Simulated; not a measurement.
## Preparing BaTiO3 (R3m) as a host crystal

Aim: the runs on the perfect crystal BaTiO3 (R3m) that a defect calculation needs first.

Calculated with an electronic-structure code; plane-wave PAW DFT, PBEsol; relaxation of the defect-free supercell in its symmetry, in the first sound run; inputs show where later runs differ.

## Step 1: The structure

It takes space group R3m (No. 160, trigonal). The conventional cell has a = 5.635 Å, b = 5.635 Å, c = 6.925 Å, α = 90.00°, β = 90.00°, γ = 120.00°. Nearest to Ba lie 12 O at 2.76 to 2.89 Å. Nearest to Ti lie 6 O at 1.88 to 2.12 Å. Nearest to O lie 2 Ti at 1.88 to 2.12 Å and 4 Ba at 2.76 to 2.89 Å. Farther neighbours and most contacts between anions are not listed.

## Step 2: Defect free supercell relaxed in its symmetry

This cell, the one that will hold the defects, is built from the relaxed host. Its coarser k-points can move the atoms a little, so it is relaxed from the symmetric sites, as the reference for the test of stability.

Input file pristine.symmetric/input.yaml:

```yaml
crystal:
  lattice:
    - [5.6345952377, 3.2531350443, 4.6165931971]
    - [-5.6345952377, 3.2531350443, 4.6165931971]
    - [0.0, -6.5062701875, 4.6165931275]
  atoms:
    - { symbol: Ba, position: [0.000192783, 0.000192783, 0.000192783] }
    - { symbol: Ti, position: [0.2557185588, 0.2557185588, 0.2557185588] }
    - { symbol: O, position: [0.2442632416, 0.491112675, 0.2442632416] }
    - { symbol: O, position: [0.2442632416, 0.2442632416, 0.491112675] }
    - { symbol: O, position: [0.491112675, 0.2442632416, 0.2442632416] }
    - { symbol: Ba, position: [0.000192783, 0.000192783, 0.500192783] }
    - { symbol: Ti, position: [0.2557185588, 0.2557185588, 0.7557185588] }
    - { symbol: O, position: [0.2442632416, 0.491112675, 0.7442632416] }
    - { symbol: O, position: [0.2442632416, 0.2442632416, 0.991112675] }
    - { symbol: O, position: [0.491112675, 0.2442632416, 0.7442632416] }
    - { symbol: Ba, position: [0.000192783, 0.500192783, 0.000192783] }
    - { symbol: Ti, position: [0.2557185588, 0.7557185588, 0.2557185588] }
    - { symbol: O, position: [0.2442632416, 0.991112675, 0.2442632416] }
    - { symbol: O, position: [0.2442632416, 0.7442632416, 0.491112675] }
    - { symbol: O, position: [0.491112675, 0.7442632416, 0.2442632416] }
    - { symbol: Ba, position: [0.000192783, 0.500192783, 0.500192783] }
    - { symbol: Ti, position: [0.2557185588, 0.7557185588, 0.7557185588] }
    - { symbol: O, position: [0.2442632416, 0.991112675, 0.7442632416] }
    - { symbol: O, position: [0.2442632416, 0.7442632416, 0.991112675] }
    - { symbol: O, position: [0.491112675, 0.7442632416, 0.7442632416] }
    - { symbol: Ba, position: [0.500192783, 0.000192783, 0.000192783] }
    - { symbol: Ti, position: [0.7557185588, 0.2557185588, 0.2557185588] }
    - { symbol: O, position: [0.7442632416, 0.491112675, 0.2442632416] }
    - { symbol: O, position: [0.7442632416, 0.2442632416, 0.491112675] }
    - { symbol: O, position: [0.991112675, 0.2442632416, 0.2442632416] }
    - { symbol: Ba, position: [0.500192783, 0.000192783, 0.500192783] }
    - { symbol: Ti, position: [0.7557185588, 0.2557185588, 0.7557185588] }
    - { symbol: O, position: [0.7442632416, 0.491112675, 0.7442632416] }
    - { symbol: O, position: [0.7442632416, 0.2442632416, 0.991112675] }
    - { symbol: O, position: [0.991112675, 0.2442632416, 0.7442632416] }
    - { symbol: Ba, position: [0.500192783, 0.500192783, 0.000192783] }
    - { symbol: Ti, position: [0.7557185588, 0.7557185588, 0.2557185588] }
    - { symbol: O, position: [0.7442632416, 0.991112675, 0.2442632416] }
    - { symbol: O, position: [0.7442632416, 0.7442632416, 0.491112675] }
    - { symbol: O, position: [0.991112675, 0.7442632416, 0.2442632416] }
    - { symbol: Ba, position: [0.500192783, 0.500192783, 0.500192783] }
    - { symbol: Ti, position: [0.7557185588, 0.7557185588, 0.7557185588] }
    - { symbol: O, position: [0.7442632416, 0.991112675, 0.7442632416] }
    - { symbol: O, position: [0.7442632416, 0.7442632416, 0.991112675] }
    - { symbol: O, position: [0.991112675, 0.7442632416, 0.7442632416] }
basis:
  ecutwfc: 420
  xc_grid: 2
hamiltonian:
  xc: pbesol
kpoints:
  mp_grid: { grid: [1, 1, 1] }
scf:
  occupations: { method: fermi_dirac, width: 0.01 }
  max_iter: 100
  lower_state_search: "off"
output:
  forces: true
relax:
  f_tol: 0.015
  max_steps: 60
  escape_saddle: false
checkpoint:
  write: "../pristine.symmetric.run"
  compress: false
  write_wavefunctions: false
  write_every: 100000
```

On the command line:

```bash
$ dft run input.yaml --threads 4 --pin off --max-ram 9420MiB --backend cpu --events-out ev --progress --plain --runs-dir out
```

Numbers of over 12 decimals in the logs are rounded to 6 here.

Log:

```text
[... repeated set-up lines and file paths are left out, and long positions are rounded to six places ...]
Engine: dft, aarch64-unknown-linux-gnu
Pseudopotentials: kind: paw
Pseudopotential: Ba, paw, valence charge 10, recommended cutoff 420 eV (normal), Ba.paw
Pseudopotential: Ti, paw, valence charge 12, recommended cutoff 420 eV (normal), Ti.paw
Pseudopotential: O, paw, valence charge 6, recommended cutoff 420 eV (normal), O.paw
Functional definition: PBEsol
  exchange = pbesol_x
  correlation = pbesol_c
Crystal: 40 atoms, lattice volume = 507.736 Å³
Basis set: ecut = 420 eV, 9861 PW (Γ), exchange–correlation on 108×108×108 points (8 copies of the dense FFT grid, shifted against one another)
Bands: 200, of which v1, the nominal top of the filled ones, is band 160 counted from 1 (159 counted from 0)
Symmetry: 48 space group operations
Space group: R3m (ITA 160), of the structure as read, at distance tolerance 8.0e-5 Å
k-points: 1
Non-local potential: Ba, projectors of the file, l = 0: 3, l = 1: 2, l = 2: 2, l = 3: 2
Non-local potential: Ti, projectors of the file, l = 0: 3, l = 1: 2, l = 2: 3, l = 3: 1
Non-local potential: O, projectors of the file, l = 0: 2, l = 1: 2, l = 2: 1
PAW form: soft (Blöchl's): semilocal exchange-correlation on the pseudo side does not see the compensation charge
PAW frozen core: Ba, regenerated for the run's functional, and the local potential with it (the file was generated under x = pbe(κ = 0.804, μ = 0.219515), c = pbe(β = 0.066725))
PAW frozen core: Ti, regenerated for the run's functional, and the local potential with it (the file was generated under x = pbe(κ = 0.804, μ = 0.219515), c = pbe(β = 0.066725))
PAW frozen core: O, regenerated for the run's functional, and the local potential with it (the file was generated under x = pbe(κ = 0.804, μ = 0.219515), c = pbe(β = 0.066725))
PAW one-centre angular grid: Ba, 194 points (default); XC on 64 Gauss nodes
PAW one-centre angular grid: Ti, 590 points (default); XC on 64 Gauss nodes
PAW one-centre angular grid: O, 110 points (default); XC on 64 Gauss nodes
Initial density: superposition of atomic densities (neutral atoms: chi_scale 0, normalization atom), corrected by the library's trained network
Initial wavefunctions: pseudopotential atomic-orbital guess
Functional: x = pbesol(κ = 0.804, μ = 0.123457), c = pbesol(β = 0.046)
SCF iter   1: F=—  HF=-80216.052265 eV  |F-HF|=—  |Δ(HF+E_count)|=         —  Δρ=1.25e-2  dr2=5.38e-1  ethr=1.77e-3  ⟨swp⟩=6.0  Hψ=839  notcnv=0
preconditioner: auto → Resta (q_TF=auto, 2.526 Å⁻¹)  ε∞=6.0  [insulator: Δε(μ)=2.138 eV  Ē_g=11.832 eV  σ=0.010 eV  W_gap=1.00  n_scr=146 (ndim 8)  ℏωp=26.4 eV  f_vac=0.000  D(μ)=0.00/eV (n_scr^D=0)  ε∞_Penn≈6.0]
SCF iter   2: F=—  HF=-80215.903516 eV  |F-HF|=—  |Δ(HF+E_count)|=   1.49e-1  Δρ=3.27e-3  dr2=3.65e-2  ethr=1.68e-4  ⟨swp⟩=2.0  Hψ=308  notcnv=0  defer=32
SCF iter   3: F=—  HF=-80215.897307 eV  |F-HF|=—  |Δ(HF+E_count)|=   6.21e-3  Δρ=1.12e-3  dr2=4.09e-3  ethr=1.14e-5  ⟨swp⟩=3.0  Hψ=335  notcnv=0  defer=34
SCF iter   4: F=—  HF=-80215.895256 eV  |F-HF|=—  |Δ(HF+E_count)|=   2.05e-3  Δρ=1.51e-4  dr2=1.09e-4  ethr=1.28e-6  ⟨swp⟩=2.0  Hψ=240  notcnv=0  defer=34
SCF iter   5: F=—  HF=-80215.895303 eV  |F-HF|=—  |Δ(HF+E_count)|=   4.71e-5  Δρ=4.70e-5  dr2=7.52e-6  ethr=3.41e-8  ⟨swp⟩=2.0  Hψ=323  notcnv=0  defer=34
SCF iter   6: F=-80215.895306 eV  HF=-80215.895306 eV  |F-HF|=2.73e-7  |Δ(HF+E_count)|=   2.81e-6  Δρ=1.17e-5  dr2=6.17e-7  ethr=1.76e-9  ⟨swp⟩=5.0  Hψ=610  notcnv=0
SCF 1 converged in 6 iterations: F = -80215.895306 eV  dr2 = 6.17e-7
  greatest PAW one-centre occupation: 0.999 electrons in one spin orbital (limit 2), on the Ti atom at site 36 (counted from 0), in its partial waves of l = 0
relax step   1: F+E_penalty+E_count = -80215.89530596 eV  Δ(F+E_penalty+E_count) = +0.000e0 eV  max|allowed force component| = 2.293e0 eV/Å  Δτ_max = 0.0000 Å  (6 SCF iters, dr2 threshold 5.63e-6 eV, accepted)
[... the SCF cycles and remarks between the steps are left out from here to the last step ...]
relax step   2: F+E_penalty+E_count = -80216.93325830 eV  Δ(F+E_penalty+E_count) = -1.038e0 eV  max|allowed force component| = 1.407e0 eV/Å  Δτ_max = 0.0657 Å  (6 SCF iters, dr2 threshold 1.00e-4 eV, accepted)
relax step   3: F+E_penalty+E_count = -80215.44092799 eV  Δ(F+E_penalty+E_count) = +1.492e0 eV  max|allowed force component| = 2.709e0 eV/Å  Δτ_max = 0.1595 Å  (6 SCF iters, dr2 threshold 1.00e-4 eV, rejected (line search))
relax step   4: F+E_penalty+E_count = -80217.60771060 eV  Δ(F+E_penalty+E_count) = -6.745e-1 eV  max|allowed force component| = 2.504e-1 eV/Å  Δτ_max = 0.0431 Å  (8 SCF iters, accepted)
relax step   5: F+E_penalty+E_count = -80217.56411072 eV  Δ(F+E_penalty+E_count) = +4.360e-2 eV  max|allowed force component| = 4.045e-1 eV/Å  Δτ_max = 0.0772 Å  (6 SCF iters, dr2 threshold 3.92e-6 eV, rejected (line search))
relax step   6: F+E_penalty+E_count = -80217.65302312 eV  Δ(F+E_penalty+E_count) = -4.531e-2 eV  max|allowed force component| = 2.192e-2 eV/Å  Δτ_max = 0.0340 Å  (6 SCF iters, accepted)
relax step   7: F+E_penalty+E_count = -80217.65303149 eV  Δ(F+E_penalty+E_count) = -8.373e-6 eV  max|allowed force component| = 4.296e-2 eV/Å  Δτ_max = 0.0024 Å  (6 SCF iters, accepted)
SCF iter   1: F=—  HF=-80217.653683 eV  |F-HF|=—  |Δ(HF+E_count)|=         —  Δρ=2.33e-4  dr2=3.41e-4  ethr=3.53e-7  ⟨swp⟩=2.0  Hψ=364  notcnv=0  defer=34
SCF iter   2: F=—  HF=-80217.653609 eV  |F-HF|=—  |Δ(HF+E_count)|=   7.40e-5  Δρ=1.19e-4  dr2=9.76e-5  ethr=1.06e-7  ⟨swp⟩=1.0  Hψ=230  notcnv=0  defer=34
SCF iter   3: F=—  HF=-80217.653356 eV  |F-HF|=—  |Δ(HF+E_count)|=   2.53e-4  Δρ=1.16e-5  dr2=5.61e-7  ethr=3.05e-8  ⟨swp⟩=3.0  Hψ=392  notcnv=0  defer=34
iter 4 did not close the SCF: its close was put off for the readings that it lacked (scf_convergence_deferred on its scf_iter line)
SCF iter   4: F=-80217.653356 eV  HF=-80217.653356 eV  |F-HF|=1.21e-8  |Δ(HF+E_count)|=   1.97e-8  Δρ=2.18e-6  dr2=2.92e-8  ethr=1.75e-10  ⟨swp⟩=2.0  Hψ=313  notcnv=0  defer=34
iter 5 did not close the SCF: its close was put off for the readings that it lacked (scf_convergence_deferred on its scf_iter line)
SCF iter   5: F=-80217.653356 eV  HF=-80217.653356 eV  |F-HF|=5.09e-10  |Δ(HF+E_count)|=   1.60e-9  Δρ=4.39e-7  dr2=1.22e-9  ethr=9.13e-12  ⟨swp⟩=2.0  Hψ=320  notcnv=0  defer=34
SCF iter   6: F=-80217.653356 eV  HF=-80217.653356 eV  |F-HF|=1.31e-10  |Δ(HF+E_count)|=  7.28e-11  Δρ=2.46e-7  dr2=2.02e-10  ethr=1.00e-12  ⟨swp⟩=2.0  Hψ=481  notcnv=0
SCF 8 converged in 6 iterations: F = -80217.653356 eV  dr2 = 2.02e-10
relax step   8: F+E_penalty+E_count = -80217.65335567 eV  Δ(F+E_penalty+E_count) = -3.242e-4 eV  max|allowed force component| = 1.025e-3 eV/Å  Δτ_max = 0.0016 Å  (6 SCF iters, accepted)
SCF converged after 6 iterations
Free energy (F): -80217.653356 eV
Harris-Foulkes:  -80217.653356 eV  (|F-HF|=1.31e-10)
Internal energy: -80217.653356 eV  (E = F + TS)
E sigma→0 (E₀):  -80217.653356 eV
Fermi energy:    11.767985 eV
--- Per-component energies (eV) ---
  E_band       = -1080.747048
  E_kinetic    = 7779.741329
  E_local      = -16935.992762  (includes V_loc(G=0)·N_el)
  E_nonlocal   = 1665.759312
  E_hartree    = 6626.677866
  E_xc         = -3895.687547
  E_vxc        = -4352.128736  (∫ρ·V_xc dr)
  E_paw        = -52944.585833  (= ΣΔE_a)
  E_vpaw       = -2491.541660  (= ΣTr[D̂ρ^β])
  E_aug_tail   = 0.058975  (compensation charges beyond the density's cutoff)
  E_ewald      = -22516.798143
  E_core_change = 3.173449  (= ΣΔE_core)
  E_smearing   = -0.000000  (= −TS)
  E_closure    = 0.000000  (closes the sum)
  Σ components = -80217.653356   (vs F -80217.653356, Δ=0.00e0)
--- Forces (eV/Å), atoms counted from 1 ---
  atom   1  Ba     0.00000000    -0.00000000     0.00088548
  atom   2  Ti    -0.00000000     0.00000000    -0.00102664
  atom   3  O     -0.00067613     0.00039036     0.00004463
  atom   4  O      0.00000000    -0.00078073     0.00004463
  atom   5  O      0.00067613     0.00039036     0.00004463
  atom   6  Ba     0.00000000    -0.00000000     0.00088548
  atom   7  Ti    -0.00000000     0.00000000    -0.00102664
  atom   8  O     -0.00067613     0.00039036     0.00004463
  atom   9  O      0.00000000    -0.00078073     0.00004463
  atom  10  O      0.00067613     0.00039036     0.00004463
  atom  11  Ba     0.00000000    -0.00000000     0.00088548
  atom  12  Ti    -0.00000000     0.00000000    -0.00102664
  atom  13  O     -0.00067613     0.00039036     0.00004463
  atom  14  O      0.00000000    -0.00078073     0.00004463
  atom  15  O      0.00067613     0.00039036     0.00004463
  atom  16  Ba     0.00000000    -0.00000000     0.00088548
  atom  17  Ti    -0.00000000     0.00000000    -0.00102664
  atom  18  O     -0.00067613     0.00039036     0.00004463
  atom  19  O      0.00000000    -0.00078073     0.00004463
  atom  20  O      0.00067613     0.00039036     0.00004463
  atom  21  Ba     0.00000000    -0.00000000     0.00088548
  atom  22  Ti    -0.00000000     0.00000000    -0.00102664
  atom  23  O     -0.00067613     0.00039036     0.00004463
  atom  24  O      0.00000000    -0.00078073     0.00004463
  atom  25  O      0.00067613     0.00039036     0.00004463
  atom  26  Ba     0.00000000    -0.00000000     0.00088548
  atom  27  Ti    -0.00000000     0.00000000    -0.00102664
  atom  28  O     -0.00067613     0.00039036     0.00004463
  atom  29  O      0.00000000    -0.00078073     0.00004463
  atom  30  O      0.00067613     0.00039036     0.00004463
  atom  31  Ba     0.00000000    -0.00000000     0.00088548
  atom  32  Ti    -0.00000000     0.00000000    -0.00102664
  atom  33  O     -0.00067613     0.00039036     0.00004463
  atom  34  O      0.00000000    -0.00078073     0.00004463
  atom  35  O      0.00067613     0.00039036     0.00004463
  atom  36  Ba     0.00000000    -0.00000000     0.00088548
  atom  37  Ti    -0.00000000     0.00000000    -0.00102664
  atom  38  O     -0.00067613     0.00039036     0.00004463
  atom  39  O      0.00000000    -0.00078073     0.00004463
  atom  40  O      0.00067613     0.00039036     0.00004463
  max |Σ_I F_I| component: 5.82e-5 eV/Å
--- Relaxed structure (8 steps of the walk, 6 accepted, 0 SCFs on fresh bases) ---
  F+E_penalty+E_count = -80217.65335567 eV   max|allowed force component| = 1.025e-3 eV/Å
  atoms:
    - { symbol: Ba, position: [0.004437, 0.004437, 0.004437] }
    - { symbol: Ti, position: [0.263519, 0.263519, 0.263519] }
    - { symbol: O, position: [0.239265, 0.489066, 0.239265] }
    - { symbol: O, position: [0.239265, 0.239265, 0.489066] }
    - { symbol: O, position: [0.489066, 0.239265, 0.239265] }
    - { symbol: Ba, position: [0.004437, 0.004437, 0.504437] }
    - { symbol: Ti, position: [0.263519, 0.263519, 0.763519] }
    - { symbol: O, position: [0.239265, 0.489066, 0.739265] }
    - { symbol: O, position: [0.239265, 0.239265, 0.989066] }
    - { symbol: O, position: [0.489066, 0.239265, 0.739265] }
    - { symbol: Ba, position: [0.004437, 0.504437, 0.004437] }
    - { symbol: Ti, position: [0.263519, 0.763519, 0.263519] }
    - { symbol: O, position: [0.239265, 0.989066, 0.239265] }
    - { symbol: O, position: [0.239265, 0.739265, 0.489066] }
    - { symbol: O, position: [0.489066, 0.739265, 0.239265] }
    - { symbol: Ba, position: [0.004437, 0.504437, 0.504437] }
    - { symbol: Ti, position: [0.263519, 0.763519, 0.763519] }
    - { symbol: O, position: [0.239265, 0.989066, 0.739265] }
    - { symbol: O, position: [0.239265, 0.739265, 0.989066] }
    - { symbol: O, position: [0.489066, 0.739265, 0.739265] }
    - { symbol: Ba, position: [0.504437, 0.004437, 0.004437] }
    - { symbol: Ti, position: [0.763519, 0.263519, 0.263519] }
    - { symbol: O, position: [0.739265, 0.489066, 0.239265] }
    - { symbol: O, position: [0.739265, 0.239265, 0.489066] }
    - { symbol: O, position: [0.989066, 0.239265, 0.239265] }
    - { symbol: Ba, position: [0.504437, 0.004437, 0.504437] }
    - { symbol: Ti, position: [0.763519, 0.263519, 0.763519] }
    - { symbol: O, position: [0.739265, 0.489066, 0.739265] }
    - { symbol: O, position: [0.739265, 0.239265, 0.989066] }
    - { symbol: O, position: [0.989066, 0.239265, 0.739265] }
    - { symbol: Ba, position: [0.504437, 0.504437, 0.004437] }
    - { symbol: Ti, position: [0.763519, 0.763519, 0.263519] }
    - { symbol: O, position: [0.739265, 0.989066, 0.239265] }
    - { symbol: O, position: [0.739265, 0.739265, 0.489066] }
    - { symbol: O, position: [0.989066, 0.739265, 0.239265] }
    - { symbol: Ba, position: [0.504437, 0.504437, 0.504437] }
    - { symbol: Ti, position: [0.763519, 0.763519, 0.763519] }
    - { symbol: O, position: [0.739265, 0.989066, 0.739265] }
    - { symbol: O, position: [0.739265, 0.739265, 0.989066] }
    - { symbol: O, position: [0.989066, 0.739265, 0.739265] }
```

Run time: 19 s. Hardware: 4 threads of Arm Neoverse V1, shared host; peak memory 0.63 GiB.

Step by step:

| step | energy less that of the first step (eV) | largest force component (eV/Å) |
| --- | --- | --- |
| 1 | 0.0000 | 2.2930 |
| 2 | -1.0380 | 1.4068 |
| 3 | 0.4544 | 2.7089 |
| 4 | -1.7124 | 0.2504 |
| 5 | -1.6688 | 0.4045 |
| 6 | -1.7577 | 0.0219 |
| 7 | -1.7577 | 0.0430 |
| 8 | -1.7580 | 0.0010 |

Relaxation steps 3, 5 were tried and not accepted.

The run keeps the 48 symmetry operations that it works with, so distortions that break them were not tested.

The atoms that moved most (Å):

| atom | dx | dy | dz | length |
| --- | --- | --- | --- | --- |
| Ti2 | 0.000 | 0.000 | 0.108 | 0.108 |
| Ti12 | 0.000 | 0.000 | 0.108 | 0.108 |
| Ti22 | 0.000 | 0.000 | 0.108 | 0.108 |
| Ti7 | 0.000 | 0.000 | 0.108 | 0.108 |
| Ti37 | 0.000 | 0.000 | 0.108 | 0.108 |
| Ti17 | 0.000 | 0.000 | 0.108 | 0.108 |
| Ti27 | 0.000 | 0.000 | 0.108 | 0.108 |
| Ti32 | 0.000 | 0.000 | 0.108 | 0.108 |

The relaxed structure:

```xyz
40
Lattice="5.6346 3.2531 4.6166 -5.6346 3.2531 4.6166 0.0000 -6.5063 4.6166" Properties=species:S:1:pos:R:3 pbc="T T T"
Ba    0.0000    0.0000    0.0614
Ti    0.0000    0.0000    3.6497
O    -1.4075    0.8126    4.4670
O     0.0000   -1.6253    4.4670
O     1.4075    0.8126    4.4670
Ba    0.0000   -3.2531    2.3697
Ti    0.0000   -3.2531    5.9580
O    -1.4075   -2.4405    6.7753
O     0.0000   -4.8784    6.7753
O     1.4075   -2.4405    6.7753
Ba   -2.8173    1.6266    2.3697
Ti   -2.8173    1.6266    5.9580
O    -4.2248    2.4392    6.7753
O    -2.8173    0.0013    6.7753
O    -1.4098    2.4392    6.7753
Ba   -2.8173   -1.6266    4.6780
Ti   -2.8173   -1.6266    8.2663
O    -4.2248   -0.8139    9.0836
O    -2.8173   -3.2518    9.0836
O    -1.4098   -0.8139    9.0836
Ba    2.8173    1.6266    2.3697
Ti    2.8173    1.6266    5.9580
O     1.4098    2.4392    6.7753
O     2.8173    0.0013    6.7753
O     4.2248    2.4392    6.7753
Ba    2.8173   -1.6266    4.6780
Ti    2.8173   -1.6266    8.2663
O     1.4098   -0.8139    9.0836
O     2.8173   -3.2518    9.0836
O     4.2248   -0.8139    9.0836
Ba    0.0000    3.2531    4.6780
Ti    0.0000    3.2531    8.2663
O    -1.4075    4.0658    9.0836
O     0.0000    1.6279    9.0836
O     1.4075    4.0658    9.0836
Ba    0.0000    0.0000    6.9863
Ti    0.0000    0.0000   10.5746
O    -1.4075    0.8126   11.3919
O     0.0000   -1.6253   11.3919
O     1.4075    0.8126   11.3919
```

The relaxation ends 44 meV an atom lower, with a largest force component of 0.0010 eV/Å.

[end of part 1 of 2]

[Logs are printed without paths, hosts, clocks, repeated set-up lines and the standing remarks that a program may print on its own settings, such as how far it seeks lower states.]

[Hosts, paths, dates, database ids (printed as entryN), source tags and the programs' standing remarks are cut or masked in the printed files.]

[Runs of the host that timed out are not shown.]

[For some hosts the program warned that the k-mesh of the response run may be too coarse for force constants and the static dielectric constant; such warnings are not always shown.]
